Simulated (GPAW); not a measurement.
# CdTe (P6_3mc): changed settings of a GW run in GPAW

Aim: change inputs of a GW run on CdTe (P6_3mc) and see what moves.

Program: GPAW 26.7.0. Level of theory: LDA and many-body steps on it, plane waves. Results are calculated unless marked as measured.

## Step 1: Set-up

Symmetry: P6_3mc, No. 186, hexagonal system. The conventional cell has a = 4.633 Å, b = 4.633 Å, c = 7.602 Å, α = 90.00°, β = 90.00°, γ = 120.00°. Nearest to Cd lie 4 Te at 2.84 to 2.85 Å. Nearest to Te lie 4 Cd at 2.84 to 2.85 Å. Farther neighbours and most contacts between anions are not listed.

Structure file:

```cif
data_structure
_symmetry_space_group_name_H-M 'P 1'
_symmetry_Int_Tables_number 1
_cell_length_a 4.6333
_cell_length_b 4.6333
_cell_length_c 7.6024
_cell_angle_alpha 90.000
_cell_angle_beta 90.000
_cell_angle_gamma 120.000
_cell_volume 141.34
loop_
_atom_site_label
_atom_site_type_symbol
_atom_site_fract_x
_atom_site_fract_y
_atom_site_fract_z
_atom_site_occupancy
Cd1 Cd 0.33333 0.66667 0.00036 1
Cd2 Cd 0.66667 0.33333 0.50036 1
Te3 Te 0.33333 0.66667 0.37464 1
Te4 Te 0.66667 0.33333 0.87464 1
```

The cell and positions are those that the Materials Project relaxed with its own functionals (PBE, PBE+U or r2SCAN), kept fixed. This is not the form that CdTe usually takes at ambient conditions. Spin-orbit coupling is left out unless a step names it.

## Step 2: Base

This step: GPAW 26.7.0; G0W0 on LDA, plane waves, PAW.

G0W0 replaces the xc potential by the self-energy, built once from these orbitals. Only a window of levels is corrected, while the sums run over the empty bands that the input names.

The input, run.py:

```python
import json
import numpy as np
from gpaw.mpi import world
from gpaw.response.g0w0 import G0W0

gw = G0W0('full.gpw',
    filename='gw',
    kpts=[0],
    bands=(16, 20),
    ecut=100,
    nbands=320,
    integrate_gamma='WS',
    ppa=True)
gw.calculate()
res = {mode: {k: v for k, v in r.items() if k != 'sigma_eskwn'}
       for mode, r in gw.all_results.items()}

if world.rank == 0:
    with open('result.json', 'w') as f:
        json.dump(res, f, default=lambda x: x.tolist())
```

The run is started by

```bash
$ mpirun -n 8 gpaw python run.py
```

Numbers of over 12 decimals in the logs are rounded to 6 here.

The program printed:

```text
Using integrator: PointIntegrator
FrequencyGridDescriptor(from 0.000+0.000j to 0.000+27.211j eV, 2 points)
Nonperiodic BCs:  [False False False]
Using integrator: PointIntegrator
FrequencyGridDescriptor(from 0.000+0.000j to 0.000+27.211j eV, 2 points)
Nonperiodic BCs:  [False False False]
  ___  _ _ _
 |   || | | |
 | | || | | |
 |__ ||_____|
 |___|

BZ k-points: Symmetries present (total): 6

  [... matrices ...]
18 k-points: 3 x 3 x 2 Monkhorst-Pack grid + [0.000000,0.000000,1/4]
6 k-points in the irreducible part of the Brillouin zone
       k-points in crystal coordinates                weights
   0:     0.00000000    0.00000000    0.00000000          1/18
   1:     0.00000000    0.00000000    0.50000000          1/18
   2:     0.33333333    0.00000000    0.00000000          6/18
   3:     0.33333333    0.00000000    0.50000000          6/18
   4:     0.33333333    0.33333333    0.00000000          2/18
   5:     0.33333333    0.33333333    0.50000000          2/18

Distributing spins, k-points and bands (1 x 1 x 4) over 8 processes
Number of blocks: 1

Quasi particle states:
k-points (IBZ indices): [0]
Band range: (16, 20)
  [... matrices ...]
Computational parameters:
Plane wave cut-off: 100 eV
Number of bands: 320
Coulomb cutoff: None
Broadening: 0.1 eV

fxc modes: GW
Kernel: RPA
Using Godby-Needs plasmon-pole approximation:
  Fitting energy: i*E0, E0 = 1.000 Hartree
Summing all q:

Calculating screened Coulomb potential
No Coulomb truncation
FrequencyGridDescriptor(from 0.000+0.000j to 0.000+27.211j eV, 2 points)
Removing empty qpoint cache files...

Calculating chi0 body with:
    Ground state adapter containing:
    Number of spins: 1
    Number of kpoints: 18
    Number of irreducible kpoints: 6
    Number of completely occupied states: 18
    Number of partially occupied states: 18
    Occupied states memory: 6.328125 M / cpu

    Linear response parametrization:
    q_c: [0.0, 0.0, 0.0]
    Number of frequency points: 2
    Planewave cutoff: 100.0
    Number of bands: 320
    Number of planewaves: 313
    Broadening (eta): 1e-06
    comm.size: 8
    kncomm.size: 8
    blockcomm.size: 1

    Memory estimate of potentially large arrays:
        chi0_wGG: 2.989777 M / cpu
Integrating chi0 body.

Symmetries of q_c:
    Direct symmetries (Uq -> q): 6
    Indirect symmetries (TUq -> q): 6
In total 12 allowed symmetries.

  [... matrices ...]
6 groups of equivalent kpoints. 66.666667% reduction.

Integral kind: response function
Integrating chi0 head and wings.

Symmetries of q_c:
    Direct symmetries (Uq -> q): 6
    Indirect symmetries (TUq -> q): 6
In total 12 allowed symmetries.

  [... matrices ...]
6 groups of equivalent kpoints. 66.666667% reduction.

Integral kind: response function wings

Calculating chi0 body with:
    Ground state adapter containing:
    Number of spins: 1
    Number of kpoints: 18
    Number of irreducible kpoints: 6
    Number of completely occupied states: 18
    Number of partially occupied states: 18
    Occupied states memory: 6.328125 M / cpu

[... the further q-points ...]

Results:
f:      Occupation numbers
eps:     KS-eigenvalues [eV]
vxc:     KS vxc [eV]
exx:     Exact exchange [eV]
sigma:   Self-energies [eV]
dsigma:  Self-energy derivatives
Z:       Renormalization factors
qp:      QP-energies [eV]

k-point 0 (0): (0.000, 0.000, 0.000)                GW
band       f     eps     vxc     exx   sigma  dsigma       Z      qp
                                                                   GW
  16   1.000   3.055 -16.051 -17.801   1.506  -0.274   0.785   2.863
  17   1.000   3.055 -16.051 -17.801   1.506  -0.274   0.785   2.863
  18   0.000   3.489 -13.846  -9.547  -3.433  -0.254   0.798   4.180
  19   0.000   4.496 -12.556  -8.162  -3.705  -0.257   0.796   5.044
```

It took 56 s on 8 MPI ranks of Arm Neoverse V2, shared host; peak memory 3.1 GiB.

Numbers from this step:

```
G0W0 gap on the points computed              : 1.317 eV
least direct G0W0 gap on the computed points : 1.317 eV
Z at the valence top                         : 0.7846
Z at the conduction bottom                   : 0.7976
starting gap on the mesh                     : 0.4341 eV
k of the valence top                         : 0, 0, 0
k of the conduction bottom                   : 0, 0, 0
```

The gap on the mesh goes from 0.43 eV to 1.32 eV, a correction of +0.88 eV.

## Step 3: Treatment of q = 0

Changes to run.py since step 2:

```diff
@@ -11,3 +11,3 @@
     nbands=320,
-    integrate_gamma='WS',
+    integrate_gamma='reciprocal',
     ppa=True)
```

The run is started by

```bash
$ mpirun -n 8 gpaw python run.py
```

The program printed:

```text
Using integrator: PointIntegrator
FrequencyGridDescriptor(from 0.000+0.000j to 0.000+27.211j eV, 2 points)
Nonperiodic BCs:  [False False False]
Using integrator: PointIntegrator
FrequencyGridDescriptor(from 0.000+0.000j to 0.000+27.211j eV, 2 points)
Nonperiodic BCs:  [False False False]
  ___  _ _ _
 |   || | | |
 | | || | | |
 |__ ||_____|
 |___|

BZ k-points: Symmetries present (total): 6

  [... matrices ...]
18 k-points: 3 x 3 x 2 Monkhorst-Pack grid + [0.000000,0.000000,1/4]
6 k-points in the irreducible part of the Brillouin zone
       k-points in crystal coordinates                weights
   0:     0.00000000    0.00000000    0.00000000          1/18
   1:     0.00000000    0.00000000    0.50000000          1/18
   2:     0.33333333    0.00000000    0.00000000          6/18
   3:     0.33333333    0.00000000    0.50000000          6/18
   4:     0.33333333    0.33333333    0.00000000          2/18
   5:     0.33333333    0.33333333    0.50000000          2/18

Distributing spins, k-points and bands (1 x 1 x 4) over 8 processes
Number of blocks: 1

Quasi particle states:
k-points (IBZ indices): [0]
Band range: (16, 20)
  [... matrices ...]
Computational parameters:
Plane wave cut-off: 100 eV
Number of bands: 320
Coulomb cutoff: None
Broadening: 0.1 eV

fxc modes: GW
Kernel: RPA
Using Godby-Needs plasmon-pole approximation:
  Fitting energy: i*E0, E0 = 1.000 Hartree
Summing all q:

Calculating screened Coulomb potential
No Coulomb truncation
FrequencyGridDescriptor(from 0.000+0.000j to 0.000+27.211j eV, 2 points)
Removing empty qpoint cache files...

Calculating chi0 body with:
    Ground state adapter containing:
    Number of spins: 1
    Number of kpoints: 18
    Number of irreducible kpoints: 6
    Number of completely occupied states: 18
    Number of partially occupied states: 18
    Occupied states memory: 6.328125 M / cpu

    Linear response parametrization:
    q_c: [0.0, 0.0, 0.0]
    Number of frequency points: 2
    Planewave cutoff: 100.0
    Number of bands: 320
    Number of planewaves: 313
    Broadening (eta): 1e-06
    comm.size: 8
    kncomm.size: 8
    blockcomm.size: 1

    Memory estimate of potentially large arrays:
        chi0_wGG: 2.989777 M / cpu
Integrating chi0 body.

Symmetries of q_c:
    Direct symmetries (Uq -> q): 6
    Indirect symmetries (TUq -> q): 6
In total 12 allowed symmetries.

  [... matrices ...]
6 groups of equivalent kpoints. 66.666667% reduction.

Integral kind: response function
Integrating chi0 head and wings.

Symmetries of q_c:
    Direct symmetries (Uq -> q): 6
    Indirect symmetries (TUq -> q): 6
In total 12 allowed symmetries.

  [... matrices ...]
6 groups of equivalent kpoints. 66.666667% reduction.

Integral kind: response function wings

Calculating chi0 body with:
    Ground state adapter containing:
    Number of spins: 1
    Number of kpoints: 18
    Number of irreducible kpoints: 6
    Number of completely occupied states: 18
    Number of partially occupied states: 18
    Occupied states memory: 6.328125 M / cpu

[... the further q-points ...]

Results:
f:      Occupation numbers
eps:     KS-eigenvalues [eV]
vxc:     KS vxc [eV]
exx:     Exact exchange [eV]
sigma:   Self-energies [eV]
dsigma:  Self-energy derivatives
Z:       Renormalization factors
qp:      QP-energies [eV]

k-point 0 (0): (0.000, 0.000, 0.000)                GW
band       f     eps     vxc     exx   sigma  dsigma       Z      qp
                                                                   GW
  16   1.000   3.055 -16.051 -17.801   1.460  -0.271   0.787   2.826
  17   1.000   3.055 -16.051 -17.801   1.460  -0.271   0.787   2.827
  18   0.000   3.489 -13.846  -9.547  -3.412  -0.251   0.799   4.198
  19   0.000   4.496 -12.556  -8.162  -3.658  -0.253   0.798   5.083
```

Wall time 45 s (8 MPI ranks); peak memory 3.2 GiB; 6 min of CPU time.

This step gave:

* G0W0 gap on the points computed: 1.372 eV
* least direct G0W0 gap on the computed points: 1.372 eV
* Z at the valence top: 0.7868
* Z at the conduction bottom: 0.7995
* starting gap on the mesh: 0.4341 eV
* k of the valence top: 0, 0, 0
* k of the conduction bottom: 0, 0, 0

Against G0W0 in GPAW (3×3×2 mesh, 320 bands, screening to 100 eV, Godby-Needs plasmon pole), the gap moves by +0.055 eV.

## Step 4: Wider window of levels

Changes to run.py since step 3:

```diff
@@ -8,6 +8,6 @@
     kpts=[0],
-    bands=(16, 20),
+    bands=(12, 22),
     ecut=100,
     nbands=320,
-    integrate_gamma='reciprocal',
+    integrate_gamma='WS',
     ppa=True)
```

The run is started by

```bash
$ mpirun -n 8 gpaw python run.py
```

The program printed:

```text
Using integrator: PointIntegrator
FrequencyGridDescriptor(from 0.000+0.000j to 0.000+27.211j eV, 2 points)
Nonperiodic BCs:  [False False False]
Using integrator: PointIntegrator
FrequencyGridDescriptor(from 0.000+0.000j to 0.000+27.211j eV, 2 points)
Nonperiodic BCs:  [False False False]
  ___  _ _ _
 |   || | | |
 | | || | | |
 |__ ||_____|
 |___|

BZ k-points: Symmetries present (total): 6

  [... matrices ...]
18 k-points: 3 x 3 x 2 Monkhorst-Pack grid + [0.000000,0.000000,1/4]
6 k-points in the irreducible part of the Brillouin zone
[...]
sigma:   Self-energies [eV]
dsigma:  Self-energy derivatives
Z:       Renormalization factors
qp:      QP-energies [eV]

k-point 0 (0): (0.000, 0.000, 0.000)                GW
band       f     eps     vxc     exx   sigma  dsigma       Z      qp
                                                                   GW
  12   1.000  -1.266 -12.053 -15.167   2.573  -0.326   0.754  -1.674
  13   1.000   2.297 -14.824 -16.853   1.673  -0.280   0.781   2.019
  14   1.000   2.297 -14.824 -16.853   1.673  -0.280   0.781   2.019
[...]
20   0.000   7.516 -10.996  -6.434  -4.096  -0.262   0.793   7.886
  21   0.000   7.516 -10.996  -6.434  -4.096  -0.262   0.793   7.886
```

Wall time 65 s (8 MPI ranks); peak memory 3.2 GiB.

Numbers from this step:

```
G0W0 gap on the points computed              : 1.317 eV
least direct G0W0 gap on the computed points : 1.317 eV
starting gap on the mesh                     : 0.4341 eV
k of the valence top                         : 0, 0, 0
k of the conduction bottom                   : 0, 0, 0
```

Against G0W0 in GPAW (3×3×2 mesh, 320 bands, screening to 100 eV, Godby-Needs plasmon pole), the gap moves by +0.000 eV.

(Part 1 of 2 ends here.)

[Paths, hosts, dates, memory and timing lines, banners, echoed tables and standing remarks are left out of the program output.]

[Logs are printed without paths, hosts, clocks, repeated set-up lines and the standing remarks that a program may print on its own settings, such as how far it seeks lower states.]

[Runs of the session that timed out or met a known fault of the program may be left out.]

[Hosts, paths, dates, database ids (printed as entryN), source tags and the programs' standing remarks are cut or masked in the printed files.]
